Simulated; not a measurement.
# MgTe (Fm-3m): heat capacity C_V against temperature, fitted and tested on a withheld row

System: MgTe (Fm-3m), 1 Mg and 1 Te in the cell. Cell as run: a = 4.134, b = 4.134, c = 4.134 Å, angles 60.0, 60.0, 60.0°, 2 atoms. From the study “MgTe (Fm-3m): from the cell to its phonons”.

Method: DFT LDA, scalar-relativistic, plane waves, PAW; PAW set soft_1. Settings shared by all rows: cutoff 420 eV, 12×12×12 k-mesh, 4×4×4 q-mesh, fixed occupations, PAW set soft 1. Without the field, the optical modes at Γ form one degenerate level at 161 cm⁻¹. With the macroscopic field of the longitudinal modes the top of the zone-centre spectrum lies at 253 cm⁻¹, against 161 cm⁻¹ without it. Spin-orbit coupling is left out, which can matter for the heavy elements here. These are harmonic frequencies at zero temperature: anharmonic shifts, linewidths and thermal expansion are left out.

Harmonic thermodynamic functions per atom, from the density of states. Interpolated from a 4×4×4 q mesh.

Results; the value marked ? is withheld:

| temperature (K) | heat capacity C_V (J/mol-atom/K) |
| --- | --- |
| 0 | 0.00 |
| 50 | 10.19 |
| 100 | 18.19 |
| 200 | 22.82 |
| 300 | 23.95 |
| 400 | 24.37 |
| 500 | ? |
| 600 | 24.69 |
| 700 | 24.75 |
| 800 | 24.80 |
| 900 | 24.83 |
| 1000 | 24.85 |

Choose a law, fit it, and give the withheld heat capacity C_V (temperature = 500 K).

**Law.** At high temperature the harmonic heat capacity approaches 3R as C_V = 3R (1 − Θ²/20T² + b/T⁴), a parabola in 1/T², with Θ the second-moment Debye temperature. Only rows above 0.85 × 3R are used. In symbols, C_V = c0 + c1 w + c2 w², w = 10⁴/T², with heat capacity C_V in J/mol-atom/K.

**Fit.** Least squares on 8 rows gives c0 = 24.9433, c1 = -9.329 and c2 = 3.3463.

| temperature (K) | w | computed | fit | computed − fit |
| --- | --- | --- | --- | --- |
| 200 | 0.25 | 22.82 | 22.820 | 0.000 |
| 300 | 0.11111 | 23.95 | 23.948 | 0.002 |
| 400 | 0.0625 | 24.37 | 24.373 | -0.003 |
| 600 | 0.027778 | 24.69 | 24.687 | 0.003 |
| 700 | 0.020408 | 24.75 | 24.754 | -0.004 |
| 800 | 0.015625 | 24.80 | 24.798 | 0.002 |
| 900 | 0.012346 | 24.83 | 24.829 | 0.001 |
| 1000 | 0.01 | 24.85 | 24.850 | 0.000 |

The intercept, 24.94, stands against 3R = 24.94 J/(mol K). From the linear term, Θ = √(−20 × 10⁴ c1 / c0) = 273 K.

**Prediction.** At temperature = 500 K, w = 0.04, so the law predicts 24.575 J/mol-atom/K. The computed value is 24.58 J/mol-atom/K, within one unit of its last digit of the prediction. The row lies between fitted rows, so this is an interpolation. The miss is of the size of the rounding of the printed values.

Cost of the run (DFPT phonons, LDA, MgTe, 2 atoms, k-mesh 12×12×12, cutoff 420 eV, q-mesh 4×4×4): 3.9 min of wall time on 4 threads of Arm Neoverse V2, shared host.

[Hosts, paths, dates, database ids (printed as entryN), source tags and the programs' standing remarks are cut or masked in the printed files.]
